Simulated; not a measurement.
# Charge state 0 of V_O in ZnO (P6_3mc), part 2 of 2

One charge state (0) of a vacancy in ZnO (P6_3mc), run in a cell of 72 host atoms with 1 O taken out.

Plane-wave PAW DFT, r2SCAN; relaxation and single points of a defect supercell.

So far: Starting point; Relaxation, r2SCAN.

### Step 3. Single point

Level of this step: plane-wave PAW DFT, r2SCAN; single point of a neutral defect supercell on the structure relaxed with r2SCAN; PAW set soft_1.

The relaxed structure is kept and the sampling changed to a 2×2×2 shifted mesh. This run also reports how far each state near the gap is spread.

The sampling is now a 2×2×2 shifted mesh.

Input file q0.point/input.yaml:

```yaml
crystal:
  checkpoint: "../q0.relax.run"
  host: checkpoint
basis:
  ecutwfc: 500
  xc_grid: 2
hamiltonian:
  xc: r2scan
  pseudopotentials: { kind: paw, paw: { folder: soft_1 } }
kpoints:
  mp_grid: { grid: [2, 2, 2], shift: [0.5, 0.5, 0.5] }
scf:
  occupations: { method: fermi_dirac, width: 0.01 }
  max_iter: 80
output:
  forces: true
  eigenvalues: true
  charged_corrections:
    epsilon: [5.3, 5.3, 5.34]
    static_epsilon: [10.07, 10.07, 10.93]
    defect_position: [0.555556, 0.444444, 0.439946]
  eigenstates: { localisation: true }
  populations: true
  band_densities: [{ bands: [v1, v1] }, { bands: [c1, c1] }]
  write_density: true
  write_potential: true
  volumetric_format: npy
checkpoint:
  read: "../q0.relax.run"
  write: "../q0.point.run"
  compress: false
  write_wavefunctions: false
  write_every: 100000
```

Command:

```console
$ dft run input.yaml --threads 4 --pin off --max-ram 15073MiB --backend cpu --events-out ev --progress --plain --runs-dir out
```

Numbers of over 12 decimals in the logs are rounded to 6 here.

Output:

```text
[...]
crystal.checkpoint: the structure is that of <dir>, a `relax` run, at its step 6: its result, under r2scan at a charge of 0 e; 71 atoms read, 0 with a starting moment; crystal.structure_sha256 for this input is
[...]
Crystal: 71 atoms, lattice volume = 889.086 Å³
Basis set: ecut = 500 eV, 22617 PW (Γ), exchange–correlation on 144×144×160 points (8 copies of the dense FFT grid, shifted against one another)
Bands: 392, of which v1, the nominal top of the filled ones, is band 321 counted from 1 (320 counted from 0)
Symmetry: 1 space group operations
[...]
k-points: 4 of 8 (time reversal used)
[...]
Stability of the state it starts from, as read at its close in the unpolarized treatment: not read negative (Ritz values of 1 − χ₀K, real part plus size of imaginary part, from 1.0 to 1.3, by its mixing steps under no symmetry)
[...]
SCF iter   8: F=-139646.407343 eV  HF=-139646.407343 eV  |F-HF|=4.86e-9  |Δ(HF+E_count)|=   4.38e-8  Δρ=1.68e-6  dr2=3.30e-8  dr2_τ=1.38e-9  ethr=1.56e-11  ⟨swp⟩=12.8  Hψ=10582  notcnv=0
SCF 1 converged in 8 iterations: F = -139646.407343 eV  dr2 = 3.30e-8
[...]
SCF converged after 8 iterations
Free energy (F): -139646.407343 eV
[...]
Internal energy: -139646.407343 eV  (E = F + TS)
E sigma→0 (E₀):  -139646.407343 eV
Fermi energy:    7.463720 eV
[...]
--- Forces (eV/Å), atoms counted from 1 ---
  atom   1  Zn    -0.01036377    -0.00320297    -0.02618618
  atom   2  Zn     0.00626824    -0.00418157     0.00116762
  [... 25 atoms left out ...]
  atom  28  O     -0.00537277     0.01018210     0.02320259
  [... 1 atom left out ...]
  atom  30  Zn    -0.00352455    -0.05781508     0.01998950
  [... 1 atom left out ...]
  atom  32  O      0.00666762     0.00116559    -0.03045606
  atom  33  Zn    -0.00013513    -0.00018452    -0.07582404
  [... 1 atom left out ...]
  atom  35  O      0.01776768    -0.02052432     0.03170618
  [... 1 atom left out ...]
  atom  37  Zn    -0.05262134     0.03276149     0.03754964
  [... 1 atom left out ...]
  atom  39  O      0.02241280    -0.00649837    -0.03563820
  [... 19 atoms left out ...]
  atom  59  O     -0.01380879     0.00322426     0.01402869
  [... 1 atom left out ...]
  atom  61  Zn     0.05339336     0.03117839     0.02091481
  [... 1 atom left out ...]
  atom  63  O      0.00038675    -0.00764210    -0.03950223
  [... 8 atoms left out ...]
  max |Σ_I F_I| component: 8.27e-3 eV/Å
--- Band table (eV) ---
[...]
[... further k-points left out ...]
--- Löwdin populations: 71 sites ---
  site symbol       q [e]
     0     Zn     10.5321
     1     Zn     10.5312
  [... 25 atoms left out ...]
    27      O      7.3093
  [... 1 atom left out ...]
    29     Zn     10.7689
  [... 1 atom left out ...]
    31      O      7.3091
    32     Zn     10.7858
  [... 1 atom left out ...]
    34      O      7.3094
  [... 1 atom left out ...]
    36     Zn     10.7713
  [... 1 atom left out ...]
    38      O      7.3091
  [... 19 atoms left out ...]
    58      O      7.3093
  [... 1 atom left out ...]
    60     Zn     10.7698
  [... 1 atom left out ...]
    62      O      7.3090
  [... 8 atoms left out ...]
  spilling = 0.009571 (of n_electrons = 642.000000)
--- Band densities, each state counted as filled ---
  window                                       electrons  max residual (eV)  cut levels
  bands: [v1, v1]                               2.000000            9.7e-10           0
  bands: [c1, c1]                               2.000000             1.2e-4           0
```

The job ended after 3 min (4 threads of Arm Neoverse V2, shared host; peak memory 7.6 GiB).

Under r2SCAN at a 2×2×2 shifted mesh the largest force component on this structure is 0.08 eV/Å.

States next to the filling edge at the first k-point, on the run's own zero (eigenstates.tsv). The participation number counts the atoms that a state is spread over, of 71; bands count from 0.

```tsv
spin	band	energy (eV)	occupation	participation	largest share on	share
both	315	5.740	2.00	53.4	O46	0.04
both	316	5.761	2.00	48.1	O51	0.03
both	317	5.776	2.00	49.4	O38	0.04
both	318	5.889	2.00	54.7	O50	0.03
both	319	5.955	2.00	54.1	O23	0.03
both	320	6.580	2.00	15.5	Zn33	0.12
both	321	8.724	0.00	65.0	Zn61	0.04
both	322	9.349	0.00	49.0	Zn37	0.06
both	323	9.400	0.00	44.7	Zn30	0.06
both	324	10.019	0.00	53.3	Zn18	0.04
both	325	10.191	0.00	33.7	Zn33	0.09
```

Under r2SCAN at the first k-point of a 2×2×2 shifted mesh, the highest filled state is spread over 16 of 71 atoms, and the lowest empty one, 2.14 eV above it, is spread over 65 of 71 atoms.

Löwdin populations of the atoms near the centre, and their excess over far atoms of the same element, which can also hold differences between inequivalent host sites (the log counts sites from 0):

```tsv
atom	distance from the centre (Å)	electrons	excess
Zn33	1.81	10.786	0.255
Zn30	1.85	10.769	0.238
Zn61	1.86	10.770	0.239
Zn37	1.86	10.771	0.240
O28	3.20	7.309	0.003
O59	3.20	7.309	0.003
O32	3.21	7.309	0.003
O35	3.21	7.309	0.003
```

Smooth density of the highest filled band in the ac plane at fractional y = 0.444, through the centre, with atoms of Zn and O within 0.45 Å of it.

Ten steps, logarithmic in the rise over the least value, from '_' (0.00 Å⁻³) to '@' (0.11 Å⁻³), each cell a mean:
```
________..==++==::__________--**++::__________--++++--..
________::==++==::__________::++==..________..--++++--..
________..--==--..__________::====..__________..--==::..
__________....______________......________________..____
____________::..______________....______________..::____
__________==**==..__________..==--..__________..++++::__
__________--++--____________..--::____________..====..__
____________....______......__..____......______....____
______________________..____........____..______________
______________________..::--========--::..______________
..........__________--==++****####****++==::__________..
::..::::----..--::..==**####%%%%%%%%##**++--..----::----
--::::--**####%%**..==**##%%%%%%%%%%%%##++----##%%####++
--::::==**%%%%@@##::==**##%%%%@@@@%%%%##++----%%@@%%%%++
::....::====--++==..--++##%%%%%%%%%%##**++::..====--==--
______....____..____::==**############++--..________....
__________..::..______::==****@@%%**++--..______..::____
__________--++--________..--**@@@@==--..______..====::__
__________::--::____......__::##**____......__..----..__
________________________....::----::....________________
____________________________......________..____________
____________________..__________________....____________
____________________..__________________..______________
__________::::::____________..--::..__________..::::..__
```
Columns run along a (9.9 Å), rows up along c (10.6 Å). Atoms in or near the plane, at fractional coordinates: Zn at (0.22, 0.25), O at (0.23, 0.44), Zn at (0.22, 0.75), O at (0.22, 0.94), Zn at (0.56, 0.27), Zn at (0.56, 0.75), O at (0.56, 0.94), Zn at (0.89, 0.25), O at (0.89, 0.44), Zn at (0.89, 0.75), O at (0.89, 0.94).

Smooth density of the lowest empty band in the ac plane at fractional y = 0.444, through the centre, with atoms of Zn and O within 0.45 Å of it.

Values in units of 1e-2 Å⁻³, 13 rows by 16 columns, each cell a mean:
```
0.2 0.2 0.3 2.1 0.7 0.1 0.2 0.1 1.4 1.5 0.1 0.2 0.1 0.6 2.2 0.4
0.2 0.2 0.1 0.3 0.2 0.1 0.2 0.1 0.3 0.3 0.1 0.2 0.1 0.1 0.4 0.1
0.2 0.2 0.3 0.2 0.2 0.2 0.1 0.2 0.2 0.2 0.2 0.2 0.2 0.2 0.2 0.2
0.1 0.1 0.2 0.3 0.1 0.1 0.1 0.1 0.2 0.2 0.1 0.1 0.1 0.1 0.3 0.2
0.1 0.1 0.2 0.2 0.2 0.1 0.1 0.1 0.1 0.1 0.1 0.1 0.1 0.2 0.2 0.2
0.2 0.2 0.1 0.1 0.1 0.1 0.2 0.2 0.3 0.3 0.3 0.2 0.1 0.1 0.1 0.1
0.1 0.2 0.2 1.1 0.3 0.1 0.3 0.5 0.7 0.7 0.6 0.4 0.1 0.2 1.1 0.2
0.1 0.1 0.3 2.1 0.5 0.1 0.2 0.5 0.8 0.8 0.6 0.3 0.1 0.4 2.1 0.4
0.2 0.2 0.2 0.1 0.1 0.1 0.2 0.4 0.5 0.5 0.4 0.2 0.1 0.1 0.1 0.1
0.1 0.2 0.2 0.4 0.2 0.1 0.1 0.1 0.6 0.7 0.1 0.1 0.1 0.1 0.4 0.2
0.1 0.1 0.2 0.2 0.2 0.1 0.1 0.1 0.2 0.2 0.1 0.1 0.1 0.2 0.2 0.2
0.2 0.2 0.2 0.2 0.2 0.1 0.1 0.1 0.1 0.1 0.1 0.1 0.1 0.2 0.2 0.2
0.3 0.3 0.1 0.1 0.1 0.2 0.3 0.1 0.1 0.1 0.1 0.3 0.2 0.1 0.1 0.1
```
Columns run along a (9.9 Å), rows up along c (10.6 Å). Atoms in or near the plane, at fractional coordinates: Zn at (0.22, 0.25), O at (0.23, 0.44), Zn at (0.22, 0.75), O at (0.22, 0.94), Zn at (0.56, 0.27), Zn at (0.56, 0.75), O at (0.56, 0.94), Zn at (0.89, 0.25), O at (0.89, 0.44), Zn at (0.89, 0.75), O at (0.89, 0.94).

Valence density in the ac plane at fractional y = 0.444, through the centre, with atoms of Zn and O within 0.45 Å of it. It is the smooth field of the valence electrons, not physical close to the nuclei.

Values in e/Å³, 13 rows by 16 columns, each cell a mean:
```
 0  0  1  5  3  0  0  1  4  4  1  0  0  2  6  1
 0  0  0  2  1  0  0  0  1  1  0  0  0  1  2  1
 0  0  1  6  2  0  0  0  5  5  0  0  0  2  7  1
 0  0  1 14  5  0  0  0  8 10  1  0  0  4 15  1
 0  0  0  0  0  0  0  0  0  0  0  0  0  0  0  0
 0  0  0  0  0  0  0  0  0  0  0  0  0  0  0  0
 0  0  1  3  2  0  0  0  0  0  0  0  0  1  3  1
 0  0  1  4  2  0  0  0  0  0  0  0  0  2  5  1
 0  0  0  1  1  0  0  0  2  2  0  0  0  0  1  0
 0  0  1 18  6  0  0  0 11 13  1  0  0  4 19  2
 0  0  0  2  1  0  0  0  1  1  0  0  0  1  2  0
 0  0  0  0  0  0  0  0  0  0  0  0  0  0  0  0
 0  0  0  1  0  0  0  0  0  0  0  0  0  0  1  0
```
Columns run along a (9.9 Å), rows up along c (10.6 Å). Atoms in or near the plane, at fractional coordinates: Zn at (0.22, 0.25), O at (0.23, 0.44), Zn at (0.22, 0.75), O at (0.22, 0.94), Zn at (0.56, 0.27), Zn at (0.56, 0.75), O at (0.56, 0.94), Zn at (0.89, 0.25), O at (0.89, 0.44), Zn at (0.89, 0.75), O at (0.89, 0.94).

### Step 4. Outcome

| Item | Value |
| --- | --- |
| charge | 0 |
| total moment | none, the run has no spin polarisation |
| energy gained in the first finished relaxation of this state as set up | 1.10 eV, from the randomly displaced start |
| largest displacement from the ideal sites | 0.19 Å |
| atoms nearest to the centre | Zn 1.81, Zn 1.85, Zn 1.86, Zn 1.86, O 3.20, O 3.20, O 3.21, O 3.21, O 3.21, O 3.22, O 3.25, O 3.25, O 3.25, O 3.26 Å |
| highest filled state at the first k-point | spread over 16 of 71 atoms |
| lowest empty state at the first k-point | 2.14 eV above it, spread over 65 of 71 atoms |

At charge 0 the cell relaxes by 1.10 eV from its start (a figure that depends in part on that start) in its first finished relaxation; after the last one (r2SCAN) atoms stand up to 0.19 Å from the ideal sites; at the first k-point the highest filled state is spread over 16 of 71 atoms and the lowest empty one lies 2.14 eV above it. place-levels (r2SCAN) holds charge 0 at 0 μB, and puts (+1/0) at 0.93 eV (no change of the lowest state) and (0/−1) at 1.20 eV (with band filling) above the valence top, with a gap of 1.17 eV. The energy fell by 1.098 eV from the randomly displaced start; against the sites as typed, Zn33 ends farthest off, by 0.19 Å, once the mean shift is taken out. What this leaves open: r2SCAN makes the gap too small and tends to spread out bound carriers.

[Logs are printed without paths, hosts, clocks, repeated set-up lines and the standing remarks that a program may print on its own settings, such as how far it seeks lower states.]

[Hosts, paths, dates, database ids (printed as entryN), source tags and the programs' standing remarks are cut or masked in the printed files.]

[A defect's name tells the site on which it was built; relaxed atoms can leave that site.]

[For some hosts the program warned that the k-mesh of the response run may be too coarse for force constants and the static dielectric constant; such warnings are not shown here.]
